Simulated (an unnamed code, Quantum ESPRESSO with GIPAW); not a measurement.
**Solid-state NMR of CaF2 (Fluorite) by GIPAW**

Wanted: NMR shieldings for each site of CaF2 (Fluorite).

Main program and level: Quantum ESPRESSO with GIPAW 8.0dev (patched build); DFT, PBE, plane-wave PAW (pslibrary 1.0.0 recipes), scalar-relativistic, GIPAW; a patched development version of the program.

## Step 1: Set-up

It takes space group Fm-3m (No. 225, cubic). Conventional cell: a = 5.462 Å, b = 5.462 Å, c = 5.462 Å, α = 90.00°, β = 90.00°, γ = 90.00°. Nearest to Ca lie 8 F at 2.37 Å. F has 4 Ca at 2.37 Å nearest. Farther neighbours and most contacts between anions are not listed.

Structure file:

```cif
data_structure
_symmetry_space_group_name_H-M 'P 1'
_symmetry_Int_Tables_number 1
_cell_length_a 3.8622
_cell_length_b 3.8622
_cell_length_c 3.8622
_cell_angle_alpha 60.000
_cell_angle_beta 60.000
_cell_angle_gamma 60.000
_cell_volume 40.74
loop_
_atom_site_label
_atom_site_type_symbol
_atom_site_fract_x
_atom_site_fract_y
_atom_site_fract_z
_atom_site_occupancy
Ca1 Ca 0.00000 0.00000 0.00000 1
F2 F 0.75000 0.75000 0.75000 1
F3 F 0.25000 0.25000 0.25000 1
```

The cell is an entry of the Crystallography Open Database.

## Step 2: Self-consistent run

The shielding is a linear response of the occupied states, which this run provides. It is converged far beyond what an energy needs, since the response uses the wavefunctions themselves. No empty states are asked for: the response is solved without them. The mesh has a spacing of 0.40 Å⁻¹ at most. The PAW files were made with ld1.x from the pslibrary 1.0.0 recipes, with GIPAW reconstruction switched on (the recipe of F slightly mended, as the packaged one fails to give a sound file).

The input, scf.in:

```
&control
  calculation = 'scf'
  prefix = 'x'
  outdir = './tmp/'
  pseudo_dir = './'
/
&system
  ibrav = 0
  nat = 3
  ntyp = 2
  ecutwfc = 55
  ecutrho = 330
  nbnd = 12
/
&electrons
  conv_thr = 1.0d-10
  mixing_beta = 0.7
  electron_maxstep = 100
/
ATOMIC_SPECIES
  Ca 40.078 Ca.pbe-spn-kjpaw_psl.1.0.0-gipaw.UPF
  F 18.998 F.pbe-n-kjpaw_psl.1.0.0-gipaw.UPF
CELL_PARAMETERS angstrom
  0.00000000 2.73100000 2.73100000
  2.73100000 0.00000000 2.73100000
  2.73100000 2.73100000 0.00000000
ATOMIC_POSITIONS crystal
  Ca 0.00000000 0.00000000 0.00000000
  F 0.75000000 0.75000000 0.75000000
  F 0.25000000 0.25000000 0.25000000
K_POINTS automatic
  5 5 5 0 0 0
```

Started as:

```console
$ mpirun -np 4 pw.x -nk 4 -in scf.in > scf.out
```

Output:

```text
using ibrav=0 with symmetry is DISCOURAGED, use correct ibrav instead

     bravais-lattice index     =            0
     lattice parameter (alat)  =       7.2985  a.u.
     unit-cell volume          =     274.9107 (a.u.)^3
     number of atoms/cell      =            3
     number of atomic types    =            2
     number of electrons       =        24.00
     number of Kohn-Sham states=           12
     kinetic-energy cutoff     =      55.0000  Ry
     charge density cutoff     =     330.0000  Ry
     scf convergence threshold =      1.0E-10
     mixing beta               =       0.7000
     number of iterations used =            8  plain     mixing
     Exchange-correlation= SLA-PW-PBX-PBC
                           (   1   4   3   4   0   0   0)
[...]
Ca               10.00    40.07800     Ca( 1.00)
     F                 7.00    18.99800     F ( 1.00)

     48 Sym. Ops., with inversion, found
[...]
number of k points=    10
[...]
Dense  grid:    27725 G-vectors     FFT dimensions: (  45,  45,  45)

     Smooth grid:    15089 G-vectors     FFT dimensions: (  36,  36,  36)

     Check: negative core charge=   -0.000003

     Initial potential from superposition of free atoms

     starting charge      23.9951, renormalised to      24.0000
     Starting wfcs are   16 randomized atomic wfcs

     Self-consistent Calculation

     iteration #  1     ecut=    55.00 Ry     beta= 0.70
     Davidson diagonalization with overlap
     ethr =  1.00E-02,  avg # of iterations =  1.5

     total energy              =    -252.53638656 Ry
     estimated scf accuracy    <       0.42949385 Ry

     iteration #  2     ecut=    55.00 Ry     beta= 0.70
     Davidson diagonalization with overlap
     ethr =  1.79E-03,  avg # of iterations =  5.4

     total energy              =    -252.70761691 Ry
     estimated scf accuracy    <       0.47648417 Ry

     iteration #  3     ecut=    55.00 Ry     beta= 0.70
     Davidson diagonalization with overlap
     ethr =  1.79E-03,  avg # of iterations =  2.2

     total energy              =    -252.76841355 Ry
     estimated scf accuracy    <       0.02286571 Ry

[...]
total energy              =    -252.79947398 Ry
[...]
iteration # 14     ecut=    55.00 Ry     beta= 0.70
     Davidson diagonalization with overlap
     ethr =  2.21E-11,  avg # of iterations =  2.0

     total energy              =    -252.79947398 Ry
     estimated scf accuracy    <          8.8E-10 Ry

     iteration # 15     ecut=    55.00 Ry     beta= 0.70
     Davidson diagonalization with overlap
     ethr =  3.67E-12,  avg # of iterations =  4.0

     End of self-consistent calculation
     [one-electron energies left out]

!    total energy              =    -252.79947398 Ry
     total all-electron energy =     -1760.895930 Ry
     estimated scf accuracy    <          1.7E-11 Ry

     The total energy is the sum of the following terms:
     one-electron contribution =     -65.10343288 Ry
     hartree contribution      =      46.27284342 Ry
     xc contribution           =     -31.57423336 Ry
     ewald contribution        =    -120.05197736 Ry
     one-center paw contrib.   =     -82.34267380 Ry

     convergence has been achieved in  15 iterations
[...]
JOB DONE.
```

Wall time 12 s (4 MPI ranks of Arm Neoverse N1, shared host); peak memory 0.4 GiB.

It converged in 15 cycles to an estimated accuracy of 2e-11 Ry, on 10 irreducible k-points.

## Step 3: Shieldings

A uniform field breaks periodicity, so gipaw.x applies it as a wave of small q and takes the limit. It solves for the first-order states, builds the induced current and gets the field at each nucleus by Biot–Savart; the PAW spheres add what the smooth waves miss near the nuclei. pawproj makes the reconstruction use the PAW data sets' own projectors.

The input, nmr.in:

```
&inputgipaw
  job = 'nmr'
  prefix = 'x'
  tmp_dir = './tmp/'
  restart_mode = 'from_scratch'
  verbosity = 'low'
  q_gipaw = 0.01
  spline_ps = .true.
  conv_threshold = 1.0d-14
  use_nmr_macroscopic_shape = .false.
  pawproj(1) = .true.
  pawproj(2) = .true.
/
```

Started as:

```console
$ mpirun -np 4 gipaw.x -in nmr.in > nmr.out
```

Output:

```text
[banner, memory and clock lines left out]
[a note of our patched build left out]

     Parallelizing q-star over 1 images

     IMPORTANT: XC functional enforced from input :
     Exchange-correlation= PBE
                           (   1   4   3   4   0   0   0)
     Any further DFT definition will be discarded
     Please, verify this is what you really want

     Check: negative core charge=   -0.000003
[...]
projs nearly linearly dependent: l=0  n1,n2= 1, 2  s=  0.99170024
[...]
alpha_pv=     71.9602 eV

     spline_ps is .false., expect some extrapolation errors

     q-space interpolation up to    66.00 Rydberg

     GIPAW job: nmr
     NMR macroscopic correction: no
[...]
Computing the magnetic susceptibility     isolve=0    ethr=  0.1000E-13
     Starting from scratch
     k-point #    1 of    10      pool #  1    cpu time:       1.0
[...]
End of magnetic susceptibility calculation

     f-sum rule (1st term):
           -21.8039         -0.0000         -0.0000
            -0.0000        -21.8039         -0.0000
            -0.0000         -0.0000        -21.8039

     f-sum rule (2nd term):
            -1.0132         -0.0000         -0.0000
            -0.0000         -1.0132         -0.0000
            -0.0000         -0.0000         -1.0132

     f-sum rule (should be   -22.8126):
           -22.8171         -0.0000         -0.0000
            -0.0000        -22.8171         -0.0000
            -0.0000         -0.0000        -22.8171

[... susceptibilities left out ...]
     Contributions to the NMR chemical shifts: -------------------------------

     Macroscopic shape contribution in ppm:                    0.00
             0.0000          0.0000          0.0000
             0.0000          0.0000          0.0000
             0.0000          0.0000          0.0000

     Core contribution in ppm:

     Atom  1  Ca  pos: (  0.000000  0.000000  0.000000)  core sigma:        1265.05
     Atom  2  F   pos: (  1.060660  1.060660  1.060660)  core sigma:         306.42
     Atom  3  F   pos: (  0.353553  0.353553  0.353553)  core sigma:         306.42

     Bare contribution in ppm:

     Atom  1  Ca  pos: (  0.000000  0.000000  0.000000)  bare sigma:         108.29
[...]
Atom  2  F   pos: (  1.060660  1.060660  1.060660)  bare sigma:          74.27
[...]
Atom  3  F   pos: (  0.353553  0.353553  0.353553)  bare sigma:          74.27
[...]
Diamagnetic contribution in ppm:

     Atom  1  Ca  pos: (  0.000000  0.000000  0.000000)  dia sigma:          -4.21
[...]
Atom  2  F   pos: (  1.060660  1.060660  1.060660)  dia sigma:          43.21
[...]
Atom  3  F   pos: (  0.353553  0.353553  0.353553)  dia sigma:          43.21
[...]
Paramagnetic contribution in ppm:

     Atom  1  Ca  pos: (  0.000000  0.000000  0.000000)  para sigma:        -494.14
[...]
Atom  2  F   pos: (  1.060660  1.060660  1.060660)  para sigma:          98.85
[...]
Atom  3  F   pos: (  0.353553  0.353553  0.353553)  para sigma:          98.85
[...]
Paramagnetic US occ-occ contribution in ppm:

     Atom  1  Ca  pos: (  0.000000  0.000000  0.000000)  para_oo sigma:          -2.82
[...]
Atom  2  F   pos: (  1.060660  1.060660  1.060660)  para_oo sigma:           0.90
[...]
Atom  3  F   pos: (  0.353553  0.353553  0.353553)  para_oo sigma:           0.90
[...]
Paramagnetic US L_R Q_R contribution in ppm:

     Atom  1  Ca  pos: (  0.000000  0.000000  0.000000)  para_lq sigma:         264.93
[...]
Atom  2  F   pos: (  1.060660  1.060660  1.060660)  para_lq sigma:        -311.40
[...]
Atom  3  F   pos: (  0.353553  0.353553  0.353553)  para_lq sigma:        -311.40
[...]
Total NMR chemical shifts in ppm: ---------------------------------------
     (adopting the Simpson convention for anisotropy and asymmetry)-----------

     Atom  1  Ca  pos: (  0.000000  0.000000  0.000000)  Total sigma:        1137.11
          1137.1090         -0.0000          0.0000
            -0.0000       1137.1090         -0.0000
            -0.0000         -0.0000       1137.1090

     Ca      1    anisotropy:      0.00    eta:    0.0000
[...]
Atom  2  F   pos: (  1.060660  1.060660  1.060660)  Total sigma:         212.24
           212.2408          0.0000          0.0000
             0.0000        212.2408          0.0000
             0.0000          0.0000        212.2408

     F       2    anisotropy:     -0.00    eta:    0.0000
[...]
Atom  3  F   pos: (  0.353553  0.353553  0.353553)  Total sigma:         212.24
[... its tensor is left out ...]
```

Elapsed: 65 s, on 4 MPI ranks; peak memory 0.27 GiB.

The f-sum rule is met to 0.0045 of 22.8 (0.02 %). Converged shieldings require that this miss be small, but a small miss does not prove them.

From the symmetric part of each tensor, with principal values σ11 ≤ σ22 ≤ σ33: σ_iso is their mean, the span is σ33 − σ11 and the skew 3(σ_iso − σ22)/span. (gipaw.x prints an anisotropy in another convention.)

```csv
site,atom no.,atoms in cell,σ_iso (ppm),span (ppm),skew
Ca,1,1,1137,0,-
F,2,2,212.2,0.0,-
```

The macroscopic shape term is switched off. For a spherical sample the valence susceptibility of this run would add about 8 ppm to every site, a rough estimate, since the susceptibility converges slowly and lacks part of the PAW terms. Differences within the crystal don't depend on it, but shieldings of different compounds can't be compared to better than a few ppm without it.

Ca and F sit on cubic site symmetry, where the tensor must be isotropic.

How the isotropic values are made up (ppm). The core part is that of the free atom's core; bare is the current of the smooth valence states; the last two are what the PAW spheres add to the diamagnetic and the paramagnetic current:

```csv
site,core,bare,"reconstruction, dia","reconstruction, para"
Ca,1265.0,108.3,-4.2,-232.0
F,306.4,74.3,43.2,-211.7
```

The quadrupolar nuclei (43Ca) sit on sites where the field gradient vanishes by symmetry, so they have no quadrupolar coupling.

## Step 4: From shieldings to shifts

Covalently bonded atoms count as neighbours within 1.18 times the sum of their radii. Otherwise a cation's neighbours lie within 1.2 times its shortest bond (1.3 for large cations, each anion's radius taken off where they differ), and an anion's are the cations that count it.

```csv
site,atom no.,atoms in cell,surroundings,bonds (Å),σ_iso (ppm)
Ca,1,1,CaF8,2.365,1137
F,2,2,bound to Ca4,2.365,212.2
```

## Step 5: Other settings and structures

Each row names what was changed: another functional shows how far the paramagnetic term hangs on the exchange-correlation form; another cutoff tests the basis; another mesh tests the sampling of the zone.

Changes of σ_iso (ppm) against the run above (PBE, cutoffs 55 and 330 Ry, mesh 5×5×5, 5.2 min). Times are CPU times of pw.x and gipaw.x together, on 4 MPI ranks of Arm Neoverse N1, shared host; on a shared host they are rough. A run is marked as doubtful where the f-sum miss passes 0.015 electrons, or that much for each three atoms in larger cells (with Tl, Pb, Hg, Bi or Sn a third of that, or a mesh spacing over 0.26 Å⁻¹), or where the susceptibility is unphysically large.

```csv
run,CPU time,f-sum miss,Ca,F
LDA,4.7 min,0.0043,-27.1,-23.1
cutoffs 40 and 320 Ry (marked),3.4 min,0.030,-12.2,+0.6
mesh 3×3×3 (coarse on purpose),2.3 min,0.013,-1.1,-8.0
Wu-Cohen,5 min,0.0043,-9.3,-6.6
cutoffs 70 and 420 Ry,6.4 min,8.0e-4,+1.9,+0.0
```

The largest move is -27.1 ppm, on Ca, from LDA.

## Step 6: Summary of results

| Item | Value |
| --- | --- |
| 19F shielding without shape term | 212.2 ppm |
| 43Ca shielding without shape term | 1137 ppm |

**Reading.** 19F has one site (bound to Ca4), with isotropic shielding 212.2 ppm (shape term left out). A shift needs a reference, δ = σ_ref − σ, fixed on measured compounds; for 19F of this kind at this level too few were at hand, or they scattered too widely about a line, so none is given. Going to cutoffs 70 and 420 Ry changes no isotropic shielding by more than 1.9 ppm, a first measure of the error left in that respect. A finer mesh was not carried through on these files. The cheaper run with mesh 3×3×3 takes about 45 % of the time and is off by 8.0 ppm on F. The largest change with the functional is 27.1 ppm in absolute shielding; part of that drops out once each functional has its own reference line. Semilocal functionals place the empty 3d states of Ca too low, which is known to deshield neighbouring F too much. This build of gipaw.x prints that it is not audited and that its numbers are no references by themselves. It also reports spline_ps as false although the input sets it; why was not traced.

[Banner, clock, file and message-heading lines were taken out of the pw.x and gipaw.x logs.]

[Logs are printed without paths, hosts, clocks, repeated set-up lines and the standing remarks that a program may print on its own settings, such as how far it seeks lower states.]

[Hosts, paths, dates, database ids (printed as entryN), source tags and the programs' standing remarks are cut or masked in the printed files.]

[Where no reference line passes its bar on scatter, no shift is given, so a measured shift of this compound may stand uncompared.]
